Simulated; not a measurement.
# V_Rb in Rb2SiF6 (Fm-3m): charge-transition levels and formation energies

Wanted: the transition levels of a vacancy in Rb2SiF6 (Fm-3m), from a cell of 36 host atoms with 1 Rb taken out.

Main program and level: unnamed code; place-levels on PBEsol runs: charge-transition levels and formation energies with image-charge correction and potential alignment at the atomic sites; PAW set soft_1.

## (1) Starting point

The cell holds 35 atoms: 7 Rb, 4 Si and 24 F. Cell: a = 8.419 Å, b = 8.419 Å, c = 8.419 Å, α = 90.0°, β = 90.0°, γ = 90.0°. It derives from Rb2SiF6 (space group Fm-3m). Nearest the centre at fractional (0.750, 0.250, 0.250): F31 at 3.00 Å, F30 at 3.00 Å, F35 at 3.00 Å, F34 at 3.00 Å, F24 at 3.00 Å, F19 at 3.00 Å, F14 at 3.00 Å, F16 at 3.00 Å.

Known beforehand: the electronic dielectric constant, 1.95, and the static one, 5.55, computed on the host (DFPT, PBEsol).

The cell's shortest repeat is 8.4 Å.

## (2) Charge states

Levels follow from differences of total energies between charge states, each relaxed by itself.

Each atom starts 0.05 Å or so off its site in a random direction: a symmetric start keeps its symmetry, and would miss off-centre moves and Jahn–Teller distortions. Forces are taken at the zone centre alone. The cell holds 1 electron more than the neutral one, with a uniform background that keeps it neutral on the whole.

The sampling was tested on the host first: at the k-points planned (1x1x1 Gamma-centred) its energy lies 0.001 eV an atom from the dense-mesh value, under the bound of 0.02 eV set for this test; that bounds the host's error, not the defect's.

One state's input; the others differ in charge, spin, start and seed, and in occupations where the table says so.

qm1.relax/input.yaml

```yaml
crystal:
  lattice:
    - [8.41925555, 0.0, 0.0]
    - [0.0, 8.41925555, 0.0]
    - [0.0, 0.0, 8.41925555]
  atoms:
    - { symbol: Rb, position: [0.25, 0.25, 0.75] }
    - { symbol: Rb, position: [0.25, 0.75, 0.25] }
    - { symbol: Rb, position: [0.75, 0.75, 0.75] }
    - { symbol: Rb, position: [0.25, 0.25, 0.25] }
    - { symbol: Rb, position: [0.25, 0.75, 0.75] }
    - { symbol: Rb, position: [0.75, 0.25, 0.75] }
    - { symbol: Rb, position: [0.75, 0.75, 0.25] }
    - { symbol: Si, position: [0.0, 0.0, 0.0] }
    - { symbol: Si, position: [0.0, 0.5, 0.5] }
    - { symbol: Si, position: [0.5, 0.0, 0.5] }
    - { symbol: Si, position: [0.5, 0.5, 0.0] }
    - { symbol: F, position: [0.0, 0.29734427, 0.5] }
    - { symbol: F, position: [0.0, 0.79734427, 0.0] }
    - { symbol: F, position: [0.5, 0.29734427, 0.0] }
    - { symbol: F, position: [0.5, 0.79734427, 0.5] }
    - { symbol: F, position: [0.0, 0.0, 0.20265573] }
    - { symbol: F, position: [0.0, 0.5, 0.70265573] }
    - { symbol: F, position: [0.5, 0.0, 0.70265573] }
    - { symbol: F, position: [0.5, 0.5, 0.20265573] }
    - { symbol: F, position: [0.0, 0.0, 0.79734427] }
    - { symbol: F, position: [0.0, 0.5, 0.29734427] }
    - { symbol: F, position: [0.5, 0.0, 0.29734427] }
    - { symbol: F, position: [0.5, 0.5, 0.79734427] }
    - { symbol: F, position: [0.0, 0.20265573, 0.0] }
    - { symbol: F, position: [0.0, 0.70265573, 0.5] }
    - { symbol: F, position: [0.5, 0.20265573, 0.5] }
    - { symbol: F, position: [0.5, 0.70265573, 0.0] }
    - { symbol: F, position: [0.29734427, 0.0, 0.5] }
    - { symbol: F, position: [0.29734427, 0.5, 0.0] }
    - { symbol: F, position: [0.79734427, 0.0, 0.0] }
    - { symbol: F, position: [0.79734427, 0.5, 0.5] }
    - { symbol: F, position: [0.20265573, 0.0, 0.0] }
    - { symbol: F, position: [0.20265573, 0.5, 0.5] }
    - { symbol: F, position: [0.70265573, 0.0, 0.5] }
    - { symbol: F, position: [0.70265573, 0.5, 0.0] }
  host:
    repeats: [1, 1, 1]
    atoms:
      - { symbol: Rb, position: [0.25, 0.25, 0.75] }
      - { symbol: Rb, position: [0.25, 0.75, 0.25] }
      # ... 34 more atoms of the perfect host
total_charge: -1
basis:
  ecutwfc: 420
  xc_grid: 2
hamiltonian:
  xc: pbesol
  pseudopotentials: { kind: paw, paw: { folder: soft_1 }, xc_functional: pbe }
kpoints:
  mp_grid: { grid: [1, 1, 1] }
scf:
  occupations: { method: fixed }
  max_iter: 60
output:
  forces: true
  charged_corrections:
    epsilon: 1.95
    static_epsilon: 5.55
    defect_position: [0.75, 0.25, 0.25]
relax:
  f_tol: 0.02
  max_steps: 80
  random_displacement: { amplitude: 0.05, seed: 6717 }
checkpoint:
  write: "../qm1.relax.run"
  compress: false
  write_wavefunctions: true
  write_every: 100000
```

Launch:

```
$ dft run input.yaml --threads 4 --pin off --max-ram 15073MiB --backend cpu --events-out ev --progress --plain --runs-dir out
```

The run of this state that the levels use, under PBEsol:

qm1.point/input.yaml

```yaml
crystal:
  checkpoint: "../qm1.relax.run"
  host: checkpoint
total_charge: -1
basis:
  ecutwfc: 420
  xc_grid: 2
hamiltonian:
  xc: pbesol
  pseudopotentials: { kind: paw, paw: { folder: soft_1 }, xc_functional: pbe }
kpoints:
  mp_grid: { grid: [1, 1, 1] }
scf:
  occupations: { method: fermi_dirac, width: 0.01 }
  max_iter: 60
output:
  forces: true
  eigenvalues: true
  charged_corrections:
    epsilon: 1.95
    static_epsilon: 5.55
    defect_position: [0.75, 0.25, 0.25]
  eigenstates: { localisation: true }
  populations: true
  band_densities: [{ bands: [v1, v1] }, { bands: [c1, c1] }]
  write_density: true
  write_potential: true
  volumetric_format: npy
checkpoint:
  read: "../qm1.relax.run"
  write: "../qm1.point.run"
  compress: false
  write_wavefunctions: false
  write_every: 100000
```

Relaxations under PBEsol at the zone centre alone; times on 4 threads of Arm Neoverse V2, shared host:

```
charge  moment (μB)  occupations        outcome  steps  largest displacement against the far atoms (Å)   time
    −1            0        fixed      converged      5                                            0.11  8.4 s
     0            1        fixed  not converged      -                                               -   16 s
     0            1  fermi-dirac      converged      5                                            0.10   37 s
    +1            0        fixed  not converged      -                                               -  6.7 s
    +1            0  fermi-dirac      converged      5                                            0.08   27 s
    +1            2        fixed  not converged      -                                               -   15 s
    +1            2  fermi-dirac      converged      4                                            0.08   37 s
```

Single points under PBEsol at the zone centre alone; times on 4 threads of Arm Neoverse V2, shared host:

```
charge  moment (μB)  occupations    outcome   time
    −1            0  fermi-dirac  converged  2.5 s
     0            1  fermi-dirac  converged  6.4 s
    +1            0  fermi-dirac  converged  2.4 s
    +1            2  fermi-dirac  converged  6.8 s
```

Distances (Å) from the ideal centre to the nearest atoms after relaxation with PBEsol:

```
charge  moment (μB)      1.      2.      3.      4.      5.      6.
    −1            0  F 3.10  F 3.10  F 3.10  F 3.10  F 3.10  F 3.10
     0            1  F 3.08  F 3.08  F 3.08  F 3.09  F 3.09  F 3.09
    +1            0  F 3.07  F 3.07  F 3.07  F 3.07  F 3.07  F 3.07
    +1            2  F 3.06  F 3.07  F 3.07  F 3.07  F 3.07  F 3.07
```

## (3) Levels against the band edges, PBEsol, the zone centre alone

A charged cell interacts with its images and the background, and its potential has another zero than the host's. place-levels removes the first by a point-charge model, screened by the static dielectric constant since the ions have relaxed around the charge, and the second by comparing potentials at atoms far from the defect.

The host is a run of the defect-free crystal in the same cutoffs, grids and k-points, so that basis and sampling errors cancel in part in the differences. Its band edges come from a run of the primitive cell that searches the zone for them. Chemical potentials are energies per atom of Rb (bcc), run with the same functional and cutoff.

levels.point.yaml

```yaml
host:
  run: host.point.run
  levels_from: { run: edges.point.run }
states: [qm1.point.run, q0_M1.point.run, qp1.point.run, qp1_M2.point.run]
geometry_from:
  qm1.point.run: qm1.relax.run
  q0_M1.point.run: q0_M1.relax_smeared.run
  qp1.point.run: qp1.relax_smeared.run
  qp1_M2.point.run: qp1_M2.relax_smeared.run
  host.point.run: host.relax.run
chemical_potentials:
  Rb:
    energy: -3217.00548
    dataset: <sha256 of the dataset>
epsilon: 1.95
static_epsilon: 5.55
vertical:
  - { from: qm1.point.run, to: qm1.point_neutral.run }
  - { from: qp1.point.run, to: qp1.point_neutral.run }
  - { from: qp1_M2.point.run, to: qp1_M2.point_neutral.run }
```

Launch:

```
$ dft place-levels levels.point.yaml -- --threads 4 --pin off --max-ram 15073MiB
```

Numbers of over 12 decimals in the logs are rounded to 6 here.

What it wrote:

```text
[... repeated set-up lines and file paths are left out, and long positions are rounded to six places ...]
(+1/0) 0.000 eV above the valence edge (-0.153 eV without the band-filling correction), 7.255 eV under the conduction edge
(0/-1) 0.340 eV above the valence edge, 6.915 eV under the conduction edge
formation energy of charge +1: +7.009 eV with the Fermi level at the valence edge
formation energy of charge 0: +7.009 eV with the Fermi level at the valence edge
formation energy of charge -1: +7.349 eV with the Fermi level at the valence edge
vertical -1 to 0: no energy, since no alignment is typed
  the change from vertical[0].from (qm1.point.run) to vertical[0].to (qm1.point_neutral.run): by its potential at epsilon 1.95 it stands at 0.252 0.751 0.747, with an rms radius of about 6.5 Å (3.8 3.8 3.8 Å across the planes of the cell's vectors); [...]
vertical +1 to 0: no energy, since no alignment is typed
  the change from vertical[1].from (qp1.point.run) to vertical[1].to (qp1.point_neutral.run): by its potential at epsilon 1.95 it stands at 0.249 0.751 0.750, with an rms radius of about 6.8 Å (3.9 3.9 3.9 Å across the planes of the cell's vectors); [...]
vertical +1 to 0: no energy, since no alignment is typed
  the change from vertical[2].from (qp1_M2.point.run) to vertical[2].to (qp1_M2.point_neutral.run): by its potential at epsilon 1.95 it is spread over the cell along a vector, with an rms radius of about 7.0 Å (4.1 4.1 4.1 Å across the planes of the cell's [...]
  edges by pbesol of host.levels_from (edges.point.run), its mesh sampled to repeats of 35.72 Å (the valence edge -0.001 eV and the conduction edge -0.001 eV from those of the host's own run), gap 7.255 eV; the host is sampled to repeats of 8.42 Å
  the defect's cells are sampled to repeats of 8.42 Å, like sampling
  charge +1: -44257.2075 eV with its correction of -0.629 eV, at epsilon 5.55, aligned at sites: -1.0659 eV, mean over 19 atomic sites at or beyond 4.21 Å from the defect at [0.7500, 0.2500, 0.2500], with +0.000000 for the charge's moments and without [...]
  states[3] (qp1_M2.point.run): levels filled in part (TS 0.034 eV): its energy is of no whole electron's
  charge 0: +0.000 eV for its dipole among its images, +0.000 omitted
  states[1] (q0_M1.point.run): levels filled in part (TS 0.025 eV): its energy is of no whole electron's
  charge -1: -44255.5052 eV with its correction of +0.958 eV, at epsilon 5.55, aligned at sites: -0.5212 eV, mean over 19 atomic sites at or beyond 4.21 Å from the defect at [0.7500, 0.2500, 0.2500], with +0.000000 for the charge's moments and without [...]
  charge +1: states[2] (qp1.point.run) stands 0.077 eV higher, with a moment of 0.00 μB against 2.00
  states[2] (qp1.point.run): levels filled in part (TS 0.051 eV): its energy is of no whole electron's
  of states[3] (qp1_M2.point.run): it parts from the run at its places by a charge that spreads by about 4.1 Å along one vector (1.5 Å or more is wide), by its potential at epsilon 1.95, taken for that of held ions (one typed too small widens it), where the [...]
  of states[1] (q0_M1.point.run): its only k-point is the zone centre, where a defect's energies can be off by tenths of an eV or more: see "From the zone centre to a mesh" in the quickstart; stability_check_not_made
  of states[0] (qm1.point.run): it parts from the run at its places by a charge that spreads by about 3.8 Å along one vector (1.5 Å or more is wide), by its potential at epsilon 1.95, taken for that of held ions (one typed too small widens it), where the cell [...]
  of states[2] (qp1.point.run): it parts from the run at its places by a charge that spreads by about 3.9 Å along one vector (1.5 Å or more is wide), by its potential at epsilon 1.95, taken for that of held ions (one typed too small widens it), where the cell [...]
  of vertical[0].from (qm1.point.run): its only k-point is the zone centre, where a defect's energies can be off by tenths of an eV or more: see "From the zone centre to a mesh" in the quickstart; [...]
  vertical[0].to (qm1.point_neutral.run): levels filled in part (TS 0.025 eV): its energy is of no whole electron's
  of vertical[0].to (qm1.point_neutral.run): its only k-point is the zone centre, where a defect's energies can be off by tenths of an eV or more: see "From the zone centre to a mesh" in the quickstart
  vertical[1].from (qp1.point.run): levels filled in part (TS 0.051 eV): its energy is of no whole electron's
  of vertical[1].from (qp1.point.run): its only k-point is the zone centre, where a defect's energies can be off by tenths of an eV or more: see "From the zone centre to a mesh" in the quickstart; [...]
  vertical[1].to (qp1.point_neutral.run): levels filled in part (TS 0.025 eV): its energy is of no whole electron's
  of vertical[1].to (qp1.point_neutral.run): its only k-point is the zone centre, where a defect's energies can be off by tenths of an eV or more: see "From the zone centre to a mesh" in the quickstart
  vertical[2].from (qp1_M2.point.run): levels filled in part (TS 0.034 eV): its energy is of no whole electron's
  of vertical[2].from (qp1_M2.point.run): its only k-point is the zone centre, where a defect's energies can be off by tenths of an eV or more: see "From the zone centre to a mesh" in the quickstart; [...]
  vertical[2].to (qp1_M2.point_neutral.run): levels filled in part (TS 0.025 eV): its energy is of no whole electron's
  of vertical[2].to (qp1_M2.point_neutral.run): its only k-point is the zone centre, where a defect's energies can be off by tenths of an eV or more: see "From the zone centre to a mesh" in the quickstart
```

It took 0.36 s on 4 threads of Arm Neoverse V2, shared host.

Under PBEsol the gap is 7.26 eV, (+1/0) 0.00 (with band filling), (0/−1) 0.34 eV.

Levels between the charges placed, in eV above the valence top:

```
        gap (eV)  (+1/0)  (0/−1)
PBEsol      7.26    0.00    0.34
```

Corrections by state:

```
charge  moment (μB)  image terms and alignment (eV)  band filling (eV)  ε used  over the lowest of its charge, as the program ranks them, band filling apart (eV)
    +1          2.0                          -0.629             -0.153    5.55                                                                              0.000
     0          1.0                           0.000                  -       -                                                                              0.000
    −1          0.0                           0.958                  -    5.55                                                                              0.000
    +1          0.0                          -0.632                  -    5.55                                                                              0.077
```

The charged structures listed were also run neutral, and place-levels reads from each pair, by the potential or the spins, how wide the charge is by which they differ; that can be the carrier of either run.

```
charge  rms radius (Å)  spread where it is widest against the cell (Å)  wide from (Å)  reading
    +1             7.0                                            4.07           1.46     wide
    −1             6.5                                            3.78           1.46     wide
```

The neutral runs of these pairs need not share the spin of the lowest neutral state, and very wide values only mean spread over the cell.

From the program's caveats on the states, each cut to its opening words:

- charge +1 (2 μB): it parts from the run at its places by a charge that spreads by about 4.1 Å along one vector (1.5 Å or more is wide), by its potential at epsilon 1.95, taken [...]
- charge +1 (2 μB), 0 (1 μB), −1, +1: its only k-point is the zone centre, where a defect's energies can be off by tenths of an eV or more
- charge +1 (2 μB): a band-filling correction moves a carrier to the host's band edge, which changes its energy by -0.153 eV
- charge +1 (2 μB): its alignment with the host at atomic sites is doubtful: the mean over the far sites moves by +0.2236 eV from their farther parts to their nearer, more than [...]
- charge 0 (1 μB): flagged: stability check not made
- charge −1: it parts from the run at its places by a charge that spreads by about 3.8 Å along one vector (1.5 Å or more is wide), by its potential at epsilon 1.95, taken [...]
- charge −1: its alignment with the host at atomic sites is doubtful: the mean over the far sites moves by -0.2797 eV from their farther parts to their nearer, more than [...]
- charge +1: it parts from the run at its places by a charge that spreads by about 3.9 Å along one vector (1.5 Å or more is wide), by its potential at epsilon 1.95, taken [...]
- charge +1: its alignment with the host at atomic sites is doubtful: the mean over the far sites moves by +0.2185 eV from their farther parts to their nearer, more than [...]

Chemical potentials of the elements' reference phases, run alike. Formation energy by charge state (elemental references; gap 7.26 eV):

```
charge  at valence top (eV)  at conduction bottom (eV)  correction included (eV)
    +1                 7.01                      14.26                     -0.78
     0                 7.01                       7.01                      0.00
    −1                 7.35                       0.09                      0.96
```

```json
{"Fermi level (eV)": "0.00", "lowest formation energy (eV)": "7.01"}
{"Fermi level (eV)": "0.66", "lowest formation energy (eV)": "6.69"}
{"Fermi level (eV)": "1.32", "lowest formation energy (eV)": "6.03"}
{"Fermi level (eV)": "1.98", "lowest formation energy (eV)": "5.37"}
{"Fermi level (eV)": "2.64", "lowest formation energy (eV)": "4.71"}
{"Fermi level (eV)": "3.30", "lowest formation energy (eV)": "4.05"}
{"Fermi level (eV)": "3.96", "lowest formation energy (eV)": "3.39"}
{"Fermi level (eV)": "4.62", "lowest formation energy (eV)": "2.73"}
{"Fermi level (eV)": "5.28", "lowest formation energy (eV)": "2.07"}
{"Fermi level (eV)": "5.94", "lowest formation energy (eV)": "1.41"}
{"Fermi level (eV)": "6.60", "lowest formation energy (eV)": "0.75"}
{"Fermi level (eV)": "7.26", "lowest formation energy (eV)": "0.09"}
```

## (4) Levels against the band edges, PBEsol, k-mesh 1x1x1 quarter point

The energy is taken again at one point at (¼, ¼, ¼), on the same structure.

qm1.s0/input.yaml

```yaml
crystal:
  checkpoint: "../qm1.relax.run"
  host: checkpoint
total_charge: -1
basis:
  ecutwfc: 420
  xc_grid: 2
hamiltonian:
  xc: pbesol
  pseudopotentials: { kind: paw, paw: { folder: soft_1 }, xc_functional: pbe }
kpoints:
  mp_grid: { grid: [1, 1, 1], shift: [0.25, 0.25, 0.25] }
scf:
  occupations: { method: fermi_dirac, width: 0.01 }
  max_iter: 60
output:
  forces: true
  eigenvalues: true
  charged_corrections:
    epsilon: 1.95
    static_epsilon: 5.55
    defect_position: [0.75, 0.25, 0.25]
checkpoint:
  read: "../qm1.relax.run"
  write: "../qm1.s0.run"
  compress: false
  write_wavefunctions: false
  write_every: 100000
```

It took 4.8 s on 4 threads; peak memory 0.8 GiB.

levels.s0.yaml

```yaml
host:
  run: host.s0.run
  levels_from: { run: edges.s0.run }
states: [qm1.s0.run, q0_M1.s0.run, qp1.s0.run, qp1_M2.s0.run]
geometry_from:
  qm1.s0.run: qm1.relax.run
  q0_M1.s0.run: q0_M1.relax_smeared.run
  qp1.s0.run: qp1.relax_smeared.run
  qp1_M2.s0.run: qp1_M2.relax_smeared.run
  host.s0.run: host.relax.run
chemical_potentials:
  Rb:
    energy: -3217.00548
    dataset: <sha256 of the dataset>
```

Launch:

```
$ dft place-levels levels.s0.yaml -- --threads 4 --pin off --max-ram 15073MiB
```

What it wrote:

```text
[...]
(0/-1) 0.309 eV above the valence edge, 6.946 eV under the conduction edge
formation energy of charge +1: +7.046 eV with the Fermi level at the valence edge
formation energy of charge 0: +7.046 eV with the Fermi level at the valence edge
formation energy of charge -1: +7.355 eV with the Fermi level at the valence edge
  edges by pbesol of host.levels_from (edges.s0.run), its mesh sampled to repeats of 35.72 Å (the valence edge +0.029 eV and the conduction edge -0.685 eV from those of the host's own run), gap 7.255 eV; the host is sampled to repeats of 11.91 Å
[... the lines on each state left out ...]
```

It took 0.2 s on 4 threads.

Under PBEsol the gap is 7.26 eV, (+1/0) 0.00 (with band filling), (0/−1) 0.31 eV; the stage before (PBEsol, at other k-points) gave a gap of 7.26 eV and levels within 0.03 eV of these.

(Part 1 of 2 ends here.)

[Logs are printed without paths, hosts, clocks, repeated set-up lines and the standing remarks that a program may print on its own settings, such as how far it seeks lower states.]

[Hosts, paths, dates, database ids (printed as entryN), source tags and the programs' standing remarks are cut or masked in the printed files.]

[Where a table of states has a column of steps, it counts the stored structures, which are thinned; the runs took as many ionic steps or more.]

[A defect's name tells the site on which it was built; relaxed atoms can leave that site.]

[For some hosts the program warned that the k-mesh of the response run may be too coarse for force constants and the static dielectric constant; such warnings are not shown here.]
